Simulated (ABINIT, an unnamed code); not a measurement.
# Do two plane-wave codes agree on Cu2WS4 (P-42m)?, part 2 of 3

Wanted: a cross-check of GW on Cu2WS4 (P-42m) between programs and kinds of potentials.

ABINIT 10.8.3 and the unnamed code; LDA and many-body steps on it, plane waves. Known limits of the many-body steps: not at the basis limit; d shell near the gap, gap tends to lie low; no spin-orbit coupling; coarse k mesh.

So far. Step 3 (Screening, 2×2×2 mesh, 172 bands, screening to 141.5 eV): Local fields lower ε∞ by 33 %. On a Γ-centred mesh this coarse the value itself is usually too large, while a short band sum pulls it down. Step 4 (ABINIT, norm-conserving, Godby-Needs plasmon pole): The gap on the mesh goes from 1.37 eV to 2.72 eV, a correction of +1.34 eV.

In doubt: a PseudoDojo file used here is known to give poor structures and forces, which bears on pressures, cells, forces and phonons.

## Step 6: ABINIT, norm-conserving, contour deformation

This step: G0W0 on LDA, plane waves, norm-conserving pseudopotentials.

Input file run.abi:

```
acell 3*1.0 Angstrom
rprim 
  5.414008660000 0.000000000000 0.000000000000
  0.000000000000 5.414008660000 0.000000000000
  0.000000000000 0.000000000000 5.483928590000
ntypat 3
znucl 29 74 16
natom 7
typat 1 1 2 3 3 3 3
xred 
  0.000000000000 0.500000000000 0.000000000000
  0.500000000000 0.000000000000 0.000000000000
  0.000000000000 0.000000000000 0.000000000000
  0.238152940000 0.761847060000 0.235190380000
  0.761847060000 0.761847060000 0.764809620000
  0.238152940000 0.238152940000 0.764809620000
  0.761847060000 0.238152940000 0.235190380000
pp_dirpath "pseudos"
pseudos "Cu.upf, W.upf, S.upf"
ecut 38
ngkpt 2 2 2
nshiftk 1
shiftk 0 0 0
kptopt 1
chksymbreak 0
istwfk *1
occopt 1
irdwfk 1
optdriver 4
nband 172
gwcalctyp 2
ecutsigx 38
symsigma 1
nkptgw 3
kptgw 
  0.5000000000 0.5000000000 0.5000000000
  0.5000000000 0.0000000000 0.0000000000
  0.0000000000 0.0000000000 0.0000000000
bdgw 
  36 40
  37 40
  36 40
ecuteps 5.2
irdscr 1
gwmem 01
indata_prefix "in"
outdata_prefix "out"
tmpdata_prefix "tmp"
```

Started as:

```sh
$ OMP_NUM_THREADS=1 mpirun -n 4 abinit run.abi > log
```

The log of the run:

```text
.Version 10.8.3 of ABINIT. v10.8.2 released Aug 2026.

 Symmetries : space group P-4 2 m (#111); Bravais tP (primitive tetrag.)
[... echo of the input left out ...]
== DATASET  1 ==================================================================
-   mpi_nproc: 4, omp_nthreads: 1 (-1 if OMP is not activated)

--- !DatasetInfo
iteration_state: {dtset: 1, }
dimensions: {natom: 7, nkpt: 6, mband: 172, nsppol: 1, nspinor: 1, nspden: 1, mpw: 12168, }
cutoff_energies: {ecut:  38.0, pawecutdg:  -1.0, }
electrons: {nelect:   7.60000000E+01, charge:   0.00000000E+00, occopt:   1.00000000E+00, tsmear:   1.00000000E-02, }

 SIGMA: Calculation of the GW corrections

 Based on a program developped by R.W. Godby, V. Olevano, G. Onida, and L. Reining.
 Incorporated in ABINIT by V. Olevano, G.-M. Rignanese, and M. Torrent.
.Using double precision arithmetic ; gwpc =  8

[... cell and pseudopotentials left out ...]
--------------------------------------------------------------------------------

 ==== K-mesh for the wavefunctions ====
 Number of points in the irreducible wedge :     6
[... list of points left out ...]
 Together with  8 symmetry operations and time-reversal symmetry
 yields     8 points in the full Brillouin Zone.

 ==== Q-mesh for screening function ====
 Number of points in the irreducible wedge :     6
[... list of points left out ...]
 Together with  8 symmetry operations and time-reversal symmetry
 yields     8 points in the full Brillouin Zone.

 vcoul_init : cutoff-mode = AUXILIARY_FUNCTION
 q-points for optical limit:   1
     1)      0.000010    0.000020    0.000030
 setmesh: FFT mesh size selected  =    60x   60x   60
          total number of points  =       216000

 Number of electrons calculated from density =   76.0000; Expected =   76.0000
[...]
number of plane-waves for wavefunctions         12149
 number of bands                                   172
 number of q-points in IBZ                           6
 number of frequencies                              24
 number of real frequencies                         16
 number of imag frequencies                          8

 matrix elements of self-energy operator (all in [eV])

 Perturbative Calculation

--- !SelfEnergy_ee
iteration_state: {dtset: 1, }
kpoint     : [   0.500,    0.500,    0.500, ]
spin       : 1
KS_gap     :    2.184
QP_gap     :    3.413
Delta_QP_KS:    1.229
data: !SigmaeeData |
     Band     E0 <VxcDFT>   SigX SigC(E0)      Z dSigC/dE  Sig(E)    E-E0       E
       36   3.515 -19.428 -23.314   3.551   0.707  -0.414 -19.665  -0.237   3.278
       36   0.000   0.000   0.000   0.000   0.000   0.000   0.000   0.000   0.000
       37   3.515 -19.428 -23.314   3.551   0.707  -0.414 -19.665  -0.237   3.278
[...]
--- !SelfEnergy_ee
iteration_state: {dtset: 1, }
kpoint     : [   0.500,    0.000,    0.000, ]
spin       : 1
KS_gap     :    1.735
QP_gap     :    3.070
Delta_QP_KS:    1.335
data: !SigmaeeData |
     Band     E0 <VxcDFT>   SigX SigC(E0)      Z dSigC/dE  Sig(E)    E-E0       E
[...]
--- !SelfEnergy_ee
iteration_state: {dtset: 1, }
kpoint     : [   0.000,    0.000,    0.000, ]
spin       : 1
KS_gap     :    1.966
QP_gap     :    3.313
Delta_QP_KS:    1.347
data: !SigmaeeData |
     Band     E0 <VxcDFT>   SigX SigC(E0)      Z dSigC/dE  Sig(E)    E-E0       E
[...]
40   5.239 -19.478 -15.276  -2.385   0.728  -0.373 -18.155   1.323   6.562
       40   0.000   0.000   0.000  -0.000   0.000   0.000  -0.000  -0.000  -0.000

== END DATASET(S) ==============================================================
================================================================================

 -outvars: echo values of variables after computation  --------
           etotal      0.0000000000E+00
            nband         172
             nkpt           6
          spgroup         111
 [... the other variables as echoed above ...]

 Calculation completed.
```

Numbers from this step:

```
G0W0 gap on the points computed              : 2.649 eV
starting gap on the mesh                     : 1.373 eV
k of the valence top                         : 0.5, 0.5, 0.5
k of the conduction bottom                   : 0.5, 0, 0
Z at the valence top                         : 0.709
Z at the conduction bottom                   : 0.741
least direct G0W0 gap on the computed points : 3.070 eV
```

Against G0W0 in ABINIT (2×2×2 mesh, 172 bands, screening to 141.5 eV, Godby-Needs plasmon pole), the gap moves by −0.067 eV.

## Step 7: unnamed code, norm-conserving, Godby-Needs plasmon pole

This step: unnamed code; G0W0 on LDA, plane waves, norm-conserving pseudopotentials.

G0W0 replaces the xc potential by the self-energy, built once from these orbitals. Only a window of levels is corrected, while the sums run over the empty bands that the input names.

Input file input.yaml:

```yaml
crystal:
  lattice:
    - [5.41400866, 0.0, 0.0]
    - [0.0, 5.41400866, 0.0]
    - [0.0, 0.0, 5.48392859]
  atoms:
    - { symbol: Cu, position: [0.0, 0.5, 0.0] }
    - { symbol: Cu, position: [0.5, 0.0, 0.0] }
    - { symbol: W, position: [0.0, 0.0, 0.0] }
    - { symbol: S, position: [0.23815294, 0.76184706, 0.23519038] }
    - { symbol: S, position: [0.76184706, 0.76184706, 0.76480962] }
    - { symbol: S, position: [0.23815294, 0.23815294, 0.76480962] }
    - { symbol: S, position: [0.76184706, 0.23815294, 0.23519038] }
kpoints:
  mp_grid: { grid: [2, 2, 2] }
hamiltonian:
  xc: lda
  pseudopotentials: { kind: nc, accuracy: standard }
scf:
  occupations: { method: fixed }
gw:
  n_empty_bands: 134
  ecut_chi: 141.5
  qp_bands: [v2, c2]
  qp_kpoints: [[0.5, 0.5, 0.5], [0.5, 0.0, 0.0], [0.0, 0.0, 0.0]]
  screening: { model: godby_needs }
  pair_densities: pseudo
  plasmon_pole_fit_frequency: 25.5328
basis:
  ecutwfc: 1034.03
```

Started as:

```sh
$ dft run input.yaml --threads 4 --pin off --max-ram 14745MiB --backend cpu --events-out ev --progress --plain --runs-dir out
```

The log of the run:

```text
Warning: basis.ecutwfc = 1034.03 eV is below the records' recommended 1251.723767 eV, and the density's cutoff is lower with it unless basis.ecutrho_ratio is high enough to keep the records' density cutoff: compare with a run at a higher cutoff
Engine: dft, x86_64-unknown-linux-gnu
Pseudopotentials: kind: nc
Pseudopotential: Cu, nc, valence charge 19, recommended cutoff 1251.723767 eV (normal), Cu.nc.paw (PseudoDojo's, or run here from an input of PseudoDojo's; its table is named by hamiltonian.pseudopotentials.accuracy)
Pseudopotential: W, nc, valence charge 14, recommended cutoff 952.398519 eV (normal), W.nc.paw (PseudoDojo's, or run here from an input of PseudoDojo's; its table is named by hamiltonian.pseudopotentials.accuracy)
Pseudopotential: S, nc, valence charge 6, recommended cutoff 734.707429 eV (normal), S.nc.paw (PseudoDojo's, or run here from an input of PseudoDojo's; its table is named by hamiltonian.pseudopotentials.accuracy)
Functional definition: SPW92
  exchange = slater_x
  correlation = pw_c
Crystal: 7 atoms, lattice volume = 160.742 Å³
Basis set: ecut = 1034.03 eV, 12149 PW (Γ)
Bands: 46, of which v1, the nominal top of the filled ones, is band 38 counted from 1 (37 counted from 0)
Symmetry: 8 space group operations
Space group: P-42m (ITA 111), of the structure as read, at distance tolerance 5.4e-5 Å
k-points: 6 of 8
Non-local potential: Cu, projectors of the file, l = 0: 2, l = 1: 2, l = 2: 2
Non-local potential: W, projectors of the file, l = 0: 2, l = 1: 2, l = 2: 2, l = 3: 2
Non-local potential: S, projectors of the file, l = 0: 2, l = 1: 2, l = 2: 2
Initial density: superposition of atomic densities (chi_scale 0.1, normalization cell, long waves kept (reshape's long-wave potential 0.01 eV rms))
Initial wavefunctions: pseudopotential atomic-orbital guess
Functional: x = slater, c = lda
SCF iter   1: F=—  HF=-13584.599096 eV  |F-HF|=—  |Δ(HF+E_count)|=         —  Δρ=4.72e-2  dr2=3.93e0  ethr=3.10e-3  ⟨swp⟩=5.2  Hψ=1165  notcnv=0  defer=27
preconditioner: auto → Resta (q_TF=auto, 2.408 Å⁻¹)  ε∞=7.5  [insulator: Δε(μ)=1.747 eV  Ē_g=8.267 eV  n_scr=32 (ndim 8)  ℏωp=21.1 eV  f_vac=0.099  ε∞_Penn≈7.5]
SCF iter   2: F=—  HF=-13583.685578 eV  |F-HF|=—  |Δ(HF+E_count)|=   9.14e-1  Δρ=2.61e-2  dr2=1.15e0  ethr=3.10e-3  ⟨swp⟩=3.0  Hψ=472  notcnv=0  defer=32
SCF iter   3: F=—  HF=-13583.464223 eV  |F-HF|=—  |Δ(HF+E_count)|=   2.21e-1  Δρ=1.72e-2  dr2=5.00e-1  ethr=1.52e-3  ⟨swp⟩=2.5  Hψ=396  notcnv=0  defer=35
SCF iter   4: F=—  HF=-13583.362634 eV  |F-HF|=—  |Δ(HF+E_count)|=   1.02e-1  Δρ=6.77e-3  dr2=5.60e-2  ethr=6.58e-4  ⟨swp⟩=3.5  Hψ=551  notcnv=0  defer=34
SCF iter   5: F=—  HF=-13583.352544 eV  |F-HF|=—  |Δ(HF+E_count)|=   1.01e-2  Δρ=1.97e-3  dr2=1.08e-2  ethr=7.37e-5  ⟨swp⟩=2.3  Hψ=392  notcnv=0  defer=36
SCF iter   6: F=—  HF=-13583.351176 eV  |F-HF|=—  |Δ(HF+E_count)|=   1.37e-3  Δρ=4.59e-4  dr2=8.12e-4  ethr=1.42e-5  ⟨swp⟩=2.0  Hψ=368  notcnv=0  defer=36
SCF iter   7: F=—  HF=-13583.351289 eV  |F-HF|=—  |Δ(HF+E_count)|=   1.13e-4  Δρ=1.39e-4  dr2=4.88e-5  ethr=1.07e-6  ⟨swp⟩=2.0  Hψ=398  notcnv=0  defer=36
SCF iter   8: F=—  HF=-13583.351293 eV  |F-HF|=—  |Δ(HF+E_count)|=   4.39e-6  Δρ=3.48e-5  dr2=3.74e-6  ethr=6.42e-8  ⟨swp⟩=2.0  Hψ=410  notcnv=0  defer=18
SCF iter   9: F=—  HF=-13583.351294 eV  |F-HF|=—  |Δ(HF+E_count)|=   9.38e-7  Δρ=1.12e-5  dr2=2.97e-7  ethr=4.93e-9  ⟨swp⟩=2.3  Hψ=384  notcnv=0  defer=18
SCF iter  10: F=-13583.351294 eV  HF=-13583.351294 eV  |F-HF|=2.99e-9  |Δ(HF+E_count)|=   3.48e-8  Δρ=2.48e-6  dr2=1.10e-8  ethr=1.32e-10  ⟨swp⟩=13.5  Hψ=1201  notcnv=0
SCF 1 converged in 10 iterations: F = -13583.351294 eV  dr2 = 1.10e-8
NSCF: frozen V_eff on 6 k-points
G₀W₀ screening: q 1/6
[... further progress lines ...]
SCF converged after 10 iterations
Free energy (F): -13583.351294 eV
Harris-Foulkes:  -13583.351294 eV  (|F-HF|=2.99e-9)
Internal energy: -13583.351294 eV  (E = F + TS)
E sigma→0 (E₀):  -13583.351294 eV
Fermi energy:    5.767381 eV
--- Per-component energies (eV) ---
  E_band       = -1447.692728
  E_kinetic    = 5700.704079
  E_local      = -17014.415481  (includes V_loc(G=0)·N_el)
  E_nonlocal   = -1316.444538
  E_hartree    = 6561.770441
  E_xc         = -2043.078142
  E_vxc        = -1941.073723  (∫ρ·V_xc dr)
  E_ewald      = -5471.887653
  E_smearing   = -0.000000  (= −TS)
  E_closure    = 0.000000  (closes the sum)
  Σ components = -13583.351294   (vs F -13583.351294, Δ=0.00e0)
--- Band table (eV; the first three rows and the last of 6) ---
  k-point 0: bands = [... 34 lower, 4.3442, 4.9401, 4.9401, 5.3357, 7.2951, 7.4651, 7.8687, 8.3144, ... 4 higher]
  k-point 1: bands = [... 34 lower, 4.0853, 4.8039, 5.0721, 5.0721, 7.3068, 7.7983, 7.8302, 8.3052, ... 4 higher]
  k-point 2: bands = [... 34 lower, 4.1602, 4.5844, 5.3003, 5.4070, 7.1322, 7.7547, 8.2560, 8.3101, ... 4 higher]
  k-point 5: bands = [... 34 lower, 3.9265, 5.7608, 5.7608, 5.7674, 7.9468, 7.9570, 8.8226, 8.8226, ... 4 higher]
--- G₀W₀: ω_p = 25.5328 eV, 8 q-points, 134 empty bands' worth ---
  eigenvalues of the whole cell's RPA ε∞ on this k-mesh (on a slab, of 1 + 4πα/V) = 3.9471, 6.6996, 6.6996; static W/v taken at q = 0 is 0.173210
  GN-PPA: 946744/3056965 pairs with Re ω̃² < 0 across q-mesh
  bands read: the sum over 172 bands ends inside a degenerate multiplet in 2 slots, whose members it reads at an even weight; the widest, k=1: bands 172 to 173 (counted from 1) at 1/2 each
    ik  band        ε_KS         Σx   Σc(E_QP)       V_xc       Z   E_QP_lin       E_QP  E_QP is
     0    37      4.9401   -28.3402     5.0825   -23.0228  0.7443     4.7048     4.7053  root
     0    38      5.3357   -26.5862     4.6542   -21.6621  0.7470     5.0653     5.0658  root
     0    39      7.2951   -12.9606    -3.1479   -17.2737  0.7745     8.4690     8.4603  root
     0    40      7.4651   -15.3158    -2.9264   -19.4780  0.7706     8.7104     8.7008  root
     2    37      5.3003   -24.7348     4.3761   -19.9812  0.7501     4.9217     4.9228  root
     2    38      5.4070   -23.3475     3.9845   -18.9507  0.7522     4.9934     4.9947  root
     2    39      7.1322   -12.9755    -2.7722   -16.7346  0.7774     8.1245     8.1191  root
     2    40      7.7547   -13.2983    -3.4811   -18.0485  0.7701     9.0350     9.0238  root
     5    37      5.7608   -23.6680     3.8955   -19.3740  0.7520     5.3612     5.3624  root
     5    38      5.7674   -25.9161     4.3357   -21.2436  0.7505     5.4298     5.4306  root
     5    39      7.9468   -13.2290    -2.9513   -17.1630  0.7694     8.9356     8.9295  root
     5    40      7.9570   -11.2124    -3.3426   -15.5625  0.7704     8.9708     8.9645  root
```

Run time: 14 s. Hardware: 4 threads; peak memory 1.6 GiB; 55 s of CPU time.

Numbers from this step:

```yaml
g0w0_gap_on_the_points_computed: 2.688 eV
starting_gap_on_the_mesh: 1.365 eV
z_at_the_valence_top: 0.7505
z_at_the_conduction_bottom: 0.7774
k_of_the_valence_top: -0.5, -0.5, -0.5
k_of_the_conduction_bottom: 0, -0.5, 0
gap_by_the_linearised_equation: 2.695 eV
```

Against G0W0 in ABINIT (2×2×2 mesh, 172 bands, screening to 141.5 eV, Godby-Needs plasmon pole), the gap moves by −0.028 eV.

(Part 2 of 3 ends here.)

[Paths, hosts, dates, memory and timing lines, banners, echoed tables and standing remarks are left out of the program output.]

[Logs are printed without paths, hosts, clocks, repeated set-up lines and the standing remarks that a program may print on its own settings, such as how far it seeks lower states.]

[Runs of the session that timed out or met a known fault of the program may be left out.]

[Hosts, paths, dates, database ids (printed as entryN), source tags and the programs' standing remarks are cut or masked in the printed files.]

[G0W0 gaps are taken among the corrected bands and points alone; a level outside them can change the order at an edge.]

[Where the unnamed code stands beside ABINIT at settings called matched, ABINIT's density can come from a denser mesh and the files from another edition; pairs whose starting gaps differed by over 0.03 eV were left out, so agreement reads better than it is.]
